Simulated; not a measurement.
# Optical response of a layer of NiH2O2 (model structure), part 2 of 2

Aim: how much light one layer of NiH2O2 (model structure) absorbs, and at which energies. The cell was made here by substitution or stacking, whether or not such a phase is known.

DFT, PBE, plane-wave PAW, default files, scalar-relativistic, independent-particle optical response without local fields.

So far: Starting point; Relaxation.

### 3. Ground state and bands

The self-consistent density comes first; it also tells whether there is a gap, which decides the occupations and the need for a Drude term.

This step: DFT, PBE, plane-wave PAW, default files, scalar-relativistic, ground state.

The cell differs from the one that the last finished run ended in (c 31.391 → 18.930 Å).

input.yaml reads:

```yaml
crystal:
  lattice:
    - [3.1578703158, 8.70213e-05, 0.0]
    - [1.5790105258, 2.7347524016, 0.0]
    - [0.0, 0.0, 18.93]
  atoms:
    - { symbol: Ni, position: [0.3333, 0.3333, 0.5], spin: 1.0 }
    - { symbol: O, position: [-3.29153e-05, -3.29153e-05, 0.5526251089] }
    - { symbol: O, position: [0.6666329153, 0.6666329153, 0.4473748911] }
    - { symbol: H, position: [1.0000059352, 1.0000059352, 0.6037683767] }
    - { symbol: H, position: [0.6665940648, 0.6665940648, 0.3962316233] }
magnetization:
  spin_polarized: true
kpoints:
  mp_grid: { grid: [10, 10, 1] }
  band_path:
    path:
      - [0.0, 0.0, 0.0]
      - [0.33332273, -0.33332273, 0.0]
      - [0.66667727, 0.33332273, 0.0]
      - [0.5, 0.5, 0.0]
      - [0.0, 0.0, 0.0]
    npoints: 15
scf:
  occupations: { method: fermi_dirac, width: 0.05 }
  n_extra_bands: 10
hamiltonian:
  xc: pbe
  pseudopotentials: { kind: paw }
output:
  forces: true
  stress: true
  populations: true
  write_bands: true
  write_density: true
  write_potential: true
  elf: true
  volumetric_format: npy
```

Run with:

```
dft run input.yaml --threads 4 --pin off --max-ram 8192MiB --backend cpu --events-out ev --progress --plain --runs-dir out
```

Numbers of over 12 decimals in the logs are rounded to 6 here.

The program printed:

```text
[...]
Crystal: 5 atoms, lattice volume = 163.477 Å³
Basis set: ecut = 420 eV, 3147 PW (Γ), exchange–correlation on 48×48×256 points (8 copies of the dense FFT grid, shifted against one another)
Bands: 26, of which v1, the nominal top of the filled ones, is band 16 counted from 1 (15 counted from 0)
Symmetry: 4 space group operations
[...]
k-points: 31 of 100
[...]
Starting moments: Σ|m| = 1 μB on 1 of 5 sites
[...]
SCF iter   1: F=—  HF=-7007.758863 eV  |F-HF|=—  |Δ(HF+E_count)|=         —  Δρ=5.82e-2 (↑5.74e-2 ↓5.82e-2)  dr2=1.03e1  dr2_m=2.52e0  M=2.000 μB ∫|m|=2.020 μB  β_m=0.30  ethr=3.10e-3  ⟨swp⟩=6.6  Hψ=8343  notcnv=0  defer=13
[...]
SCF iter  11: F=-7005.448708 eV  HF=-7005.448708 eV  |F-HF|=7.54e-9  |Δ(HF+E_count)|=   1.00e-8  Δρ=1.71e-6 (↑1.71e-6 ↓1.57e-6)  dr2=8.74e-9  dr2_m=3.76e-10  M=2.000 μB ∫|m|=2.045 μB  ethr=1.27e-10  ⟨swp⟩=13.5  Hψ=12394  notcnv=0
SCF 1 converged in 11 iterations: F = -7005.448708 eV  dr2 = 8.74e-9
[...]
WARN: The output density's exchange-correlation potential varies sharply where the density is thin. Do not read a vacuum level from v_tot or v_xc, or from such a field of the output density. On a cell that repeats whose density bears no net charge and no dipole along the vacuum's axis use v_es (v_loc + v_h of the components); under efield.dipole_correction with no amplitude use v_es + v_field, which holds any externa [...]
NSCF: frozen V_eff on 61 k-points
SCF converged after 11 iterations
Magnetization: 2.0000 μB (17.0000 up, 15.0000 down)
Absolute magnetization: 2.0441 μB (∫|ρ↑−ρ↓|, with the PAW one-centre terms)
[...]
Per-site moments (μB) at R_I (Å): [(1.597166, 0.856992), (0.071595, 0.399359), (0.071595, 0.399359), (0.00140288, 0.399359), (0.00140288, 0.399359)]
Free energy (F): -7005.448708 eV
[...]
Internal energy: -7005.448707 eV  (E = F + TS)
E sigma→0 (E₀):  -7005.448707 eV
Entropy (-TS):   -0.000001 eV (-0.000 meV/atom)
Fermi energy:    0.382630 eV
[...]
--- Forces (eV/Å), atoms counted from 1 ---
  atom   1  Ni    -0.00000000    -0.00000000     0.00000000
  atom   2  O      0.00025809     0.00014901     0.00130137
  atom   3  O     -0.00025809    -0.00014901    -0.00130137
  atom   4  H     -0.00020445    -0.00011804    -0.00248968
  atom   5  H      0.00020445     0.00011804     0.00248968
  max |Σ_I F_I| component: 0.00e0 eV/Å
--- Stress (GPa, compression-positive) ---
        0.007556      -0.000958      -0.000284
       -0.000958       0.008663      -0.000164
       -0.000284      -0.000164      -0.006034
  P = ⅓ Tr σ = 0.0034 GPa (0.034 kbar)
--- Band table (eV; the first three rows and the last of 62) ---
  k-point 0 ↑: bands = [... 12 lower, -2.0459, -2.0457, -1.7403, -0.1952, -0.1951, 0.8985, 1.3763, 2.4181, ... 6 higher]
  k-point 1 ↑: bands = [... 12 lower, -1.9593, -1.8469, -1.6874, -0.4376, -0.2578, 1.1713, 1.5887, 2.6338, ... 6 higher]
  k-point 2 ↑: bands = [... 12 lower, -1.9632, -1.5962, -1.5927, -0.9192, -0.3823, 1.8597, 2.1526, 3.2609, ... 6 higher]
  k-point 30 ↓: bands = [... 12 lower, -1.0916, -0.6356, -0.6030, 1.2776, 1.8620, 5.1363, 5.5394, 6.2932, ... 6 higher]
--- Löwdin populations: 5 sites ---
  site symbol       q [e]    m [muB]
     0     Ni     16.8580     1.5629
     1      O      6.8404     0.2121
     2      O      6.8404     0.2121
     3      H      0.6218     0.0054
     4      H      0.6218     0.0054
  spilling = 0.006800 (of n_electrons = 32.000000)
```

Run time: 2.6 s. Hardware: 4 threads of AMD EPYC 9R45, shared host; peak memory 0.67 GiB; 9.6 s of CPU time.

Numbers from this step:

| Item | Value |
| --- | --- |
| free energy | -7005.4487 eV |
| Fermi energy | 0.3826 eV |
| gap by band count | 1.094 eV |
| magnetization | 2.000 μB |
| absolute magnetization | 2.044 μB |
| site moments | 1.597, 0.07159, 0.07159, 0.001403, 0.001403 μB |
| electrons | 32 |
| symmetry operations | 4 |
| gap on the path | 1.094 eV |

There is a gap, 1.09 eV on the path, so no carriers' term is needed.

Both spins together. Electronic bands along the path, in eV, zero at the Fermi level; v1 is the highest filled band, c1 the lowest empty one:

```csv
point,v4,v3,v2,v1,c1,c2,c3,c4
Γ,-1.25,-1.20,-0.58,-0.58,0.52,0.61,0.99,1.08
0.47 of the way,-1.28,-1.05,-1.02,-0.97,0.90,1.21,2.15,2.32
X,-1.40,-1.27,-0.99,-0.99,1.05,1.05,5.94,5.94
0.47 of the way,-1.47,-1.02,-0.98,-0.74,0.90,1.47,4.67,4.76
A1,-1.40,-1.27,-0.99,-0.99,1.05,1.05,5.94,5.94
0.47 of the way,-1.33,-1.08,-1.01,-0.98,0.97,1.22,5.17,5.29
Y,-1.47,-1.02,-0.99,-0.73,0.90,1.48,4.66,4.75
0.47 of the way,-1.35,-0.99,-0.99,-0.81,0.76,1.45,2.09,2.20
Γ,-1.25,-1.20,-0.58,-0.58,0.52,0.61,0.99,1.08
```

Spin density in the ca plane at fractional y = 0.000, with atoms of O and H within 0.2 Å of it.

Ten even steps from '0' (0.00 e/Å³) to '9' (0.26 e/Å³), each cell a mean:
```
00000000000000000000000282000000000000000000
00000000000000000000000011000000000000000000
00000000000000000000000000000000000000000000
00000000000000000000010000000000000000000000
00000000000000000000000000000000000000000000
00000000000000000000000000000000000000000000
00000000000000000000000151000000000000000000
00000000000000000000000391000000000000000000
```
Atoms in or near the plane, at fractional coordinates: O at (0.55, 0.00), H at (0.60, 0.00).

Electrostatic potential energy in the ca plane at fractional y = 0.000, with atoms of O and H within 0.2 Å of it. With pseudopotentials it is smooth inside the atoms' cores, unlike the true potential.

Ten even steps from '0' (-16 eV) to '9' (4 eV), each cell a mean:
```
99999999999999999999998000127899999999999999
99999999999999999999988636888999999999999999
99999999999999999999876899999999999999999999
99999999999999999998754799999999999999999999
99999999999999999999865799999999999999999999
99999999999999999999987889989999999999999999
99999999999999999999998301468899999999999999
99999999999999999999997000017899999999999999
```
Atoms in or near the plane, at fractional coordinates: O at (0.55, 0.00), H at (0.60, 0.00).

### 4. Spectrum

The spectrum is a sum over vertical transitions between filled and empty bands at the fixed density, so many empty bands are needed.

This step: DFT, PBE, plane-wave PAW, default files, scalar-relativistic, independent-particle optical response without local fields.

input.yaml, the sections that differ from step 3:

```yaml
kpoints:
  mp_grid: { grid: [10, 10, 1] }
scf:
  occupations: { method: gaussian, width: 0.02 }
output:
  optics:
    e_range: [0, 10]
    de: 0.05
    sigma: 0.05
    nscf_kmesh: { grid: [15, 15, 1] }
    bands: { spectra_wanted_up_to: 10 }
# crystal, magnetization, hamiltonian: as in step 3
```

The program printed:

```text
[...]
Crystal: 5 atoms, lattice volume = 163.477 Å³
Basis set: ecut = 420 eV, 3147 PW (Γ)
Bands: 22, of which v1, the nominal top of the filled ones, is band 16 counted from 1 (15 counted from 0)
Symmetry: 4 space group operations
[...]
k-points: 31 of 100
[...]
Starting moments: Σ|m| = 1 μB on 1 of 5 sites
[...]
SCF iter   1: F=—  HF=-7007.740580 eV  |F-HF|=—  |Δ(HF+E_count)|=         —  Δρ=5.79e-2 (↑5.77e-2 ↓5.79e-2)  dr2=1.03e1  dr2_m=2.51e0  M=2.000 μB ∫|m|=2.019 μB  β_m=0.30  ethr=3.10e-3  ⟨swp⟩=7.5  Hψ=7588  notcnv=0
[...]
SCF iter  15: F=-7005.448721 eV  HF=-7005.448721 eV  |F-HF|=6.37e-12  |Δ(HF+E_count)|=  9.09e-13  Δρ=5.56e-9 (↑5.53e-9 ↓5.56e-9)  dr2=1.19e-13  dr2_m=2.19e-15  M=2.000 μB ∫|m|=2.045 μB  ethr=1.00e-12  ⟨swp⟩=8.8  Hψ=6363  notcnv=0
SCF 1 converged in 15 iterations: F = -7005.448721 eV  dr2 = 1.19e-13
[...]
output.optics: what the bands over the 39 summed would add to eps1, eps2 and the energy-loss function is held between a lower and an upper bound (11 Lanczos steps). eps1, eps2 and their loss function (loss_summed_bands) are given on every row as the summed bands alone make them. Along an axis, on a row where the two bounds hold the loss function to about 1 % of the greater of itself and 0.5 % of |1/eps|, its cell (loss_completed) is given, with the completed eps1 and eps2 that it is formed of (a cell that is left empty reads nan in the table and null in the record). The two bounds hold it so along every axis on all 201 rows up to 10.000 eV. [rest of the remark cut]
SCF converged after 15 iterations
Magnetization: 2.0000 μB (17.0000 up, 15.0000 down)
Absolute magnetization: 2.0441 μB (∫|ρ↑−ρ↓|, with the PAW one-centre terms)
[...]
Per-site moments (μB) at R_I (Å): [(1.597166, 0.856992), (0.071594, 0.399359), (0.071594, 0.399359), (0.0014025, 0.399359), (0.0014025, 0.399359)]
Free energy (F): -7005.448721 eV
[...]
Internal energy: -7005.448721 eV  (E = F + TS)
E sigma→0 (E₀):  -7005.448721 eV
Fermi energy:    0.352430 eV
[...]
--- Band table (eV; the first three rows and the last of 62) ---
  k-point 0 ↑: bands = [... 12 lower, -2.0459, -2.0457, -1.7403, -0.1952, -0.1951, 0.8998, 1.3788, 2.4170, ... 2 higher]
  k-point 1 ↑: bands = [... 12 lower, -1.9593, -1.8469, -1.6874, -0.4376, -0.2578, 1.1727, 1.5911, 2.6324, ... 2 higher]
  k-point 2 ↑: bands = [... 12 lower, -1.9632, -1.5962, -1.5927, -0.9192, -0.3823, 1.8613, 2.1549, 3.2590, ... 2 higher]
  k-point 30 ↓: bands = [... 12 lower, -1.0916, -0.6356, -0.6030, 1.2776, 1.8620, 5.1379, 5.5412, 6.2945, ... 2 higher]
```

Run time: 27 s. Hardware: 4 threads; peak memory 1.8 GiB; 1.7 min of CPU time.

This step gave:

```
static polarisability along x                         : 1.343 Å
onset (0.5 % absorbance, or the direct gap if higher) : 1.712 eV
strongest absorbance peak                             : 5.398 eV
peak absorbance                                       : 9.364 %
least direct gap on the mesh                          : 1.095 eV
bands summed                                          : 39
spectra valid up to                                   : 13.41 eV
program's estimate of the k-sum error in Im epsilon   : 0.16 %
electrons in the f-sum                                : 8.079
```

The absorbance of the free sheet, E ∥ x or y has structure finer than the step of the table below, so its rows give means over 0.25 eV, whole bins alone (the curve runs from 0 to 10 eV). Peaks (eV: height): 2.300: 2.17, 5.050: 8.52, 5.400: 9.36.

Table of absorbance of the free sheet, E ∥ x or y by photon energy; means over each step:

photon energy (eV), absorbance of the free sheet, E ∥ x or y (%) and a bar:
```
     0.75       0.00 
     1.00       0.00 
     1.25       0.03 
     1.50       0.13 #
     1.75       0.78 ###
     2.00       1.19 #####
     2.25       1.74 #######
     2.50       1.00 ####
     2.75       0.41 ##
     3.00       0.45 ##
     3.25       0.45 ##
     3.50       0.83 ####
     3.75       1.15 #####
     4.00       1.70 #######
     4.25       1.98 #########
     4.50       2.75 ############
     4.75       3.64 ################
     5.00       6.97 ##############################
     5.25       6.18 ###########################
     5.50       6.80 #############################
     5.75       5.17 ######################
     6.00       2.98 #############
     6.25       1.49 ######
     6.50       1.48 ######
     6.75       1.56 #######
     7.00       1.36 ######
     7.25       1.40 ######
     7.50       1.60 #######
     7.75       1.66 #######
     8.00       2.07 #########
     8.25       2.04 #########
     8.50       2.52 ###########
     8.75       2.98 #############
     9.00       3.33 ##############
     9.25       3.92 #################
     9.50       3.74 ################
     9.75       3.89 #################
```

The Im polarisability per area, E ∥ x or y has structure finer than the step of the table below, so its rows give means over 0.25 eV, whole bins alone (the curve runs from 0 to 10 eV). Peaks (eV: height): 1.900: 1.26, 2.300: 1.51, 5.050: 2.90, 5.400: 3.01.

Im polarisability per area, E ∥ x or y against photon energy; means over each step:

photon energy (eV), Im polarisability per area, E ∥ x or y (Å) and a bar:
```
     0.75       0.00 
     1.00       0.00 
     1.25       0.04 
     1.50       0.13 ##
     1.75       0.69 #########
     2.00       0.95 ############
     2.25       1.23 ################
     2.50       0.65 ########
     2.75       0.24 ###
     3.00       0.24 ###
     3.25       0.22 ###
     3.50       0.37 #####
     3.75       0.49 ######
     4.00       0.68 #########
     4.25       0.74 #########
     4.50       0.99 #############
     4.75       1.25 ################
     5.00       2.36 ##############################
     5.25       1.97 #########################
     5.50       2.10 ###########################
     5.75       1.50 ###################
     6.00       0.81 ##########
     6.25       0.38 #####
     6.50       0.36 #####
     6.75       0.37 #####
     7.00       0.31 ####
     7.25       0.31 ####
     7.50       0.34 ####
     7.75       0.34 ####
     8.00       0.41 #####
     8.25       0.40 #####
     8.50       0.48 ######
     8.75       0.55 #######
     9.00       0.60 ########
     9.25       0.69 #########
     9.50       0.64 ########
     9.75       0.65 ########
```

The Re polarisability per area, E ∥ x or y by photon energy:

```csv
photon energy (eV),"Re polarisability per area, E ∥ x or y (Å)"
0.0,1.34
0.5,1.37
1.0,1.48
1.5,1.83
2.0,1.18
2.5,0.355
3.0,1.12
3.5,1.42
4.0,1.59
4.5,1.58
5.0,1.71
5.5,-0.383
6.0,-0.385
6.5,0.0722
7.0,0.257
7.5,0.443
8.0,0.573
8.5,0.661
9.0,0.644
9.5,0.503
10.0,0.472
```

### 5. Summary of results

```json
{
  "gap on the path": "1.09 eV",
  "static polarisability along x": "1.34 Å",
  "onset (0.5 % absorbance, or the direct gap if higher)": "1.71 eV",
  "strongest absorbance peak": "5.40 eV",
  "peak absorbance": "9.36 %"
}
```

**Reading.** At this level (PBE, independent particles) the NiH2O2 sheet has a static in-plane polarisability of 1.34 Å and absorbs 1.9 % of green light at normal incidence. The absorbance passes 0.5 % only at 1.71 eV, 0.62 eV above the least direct gap: the lowest transitions are weak or forbidden for this polarisation, or few states take part. In the base run the highest peak of the absorbance is 9.4 % of normally incident light, at 5.40 eV (E ∥ x, up to 10 eV). Excitons and phonon-assisted transitions are missing, and so are local fields; PBE gaps are as a rule too small, which pulls the onset down and the polarisability up. In the base run ε includes the program's bounded estimate of what the bands above those summed add. The magnetic state comes from one start and need not be the lowest. In the base run the cell is 18.9 Å high, and the in-plane polarisability is (ε − 1) times that height over 4π; a run in another cell uses its own height.

[Logs are printed without paths, hosts, clocks, repeated set-up lines and the standing remarks that a program may print on its own settings, such as how far it seeks lower states.]

[Hosts, paths, dates, database ids (printed as entryN), source tags and the programs' standing remarks are cut or masked in the printed files.]
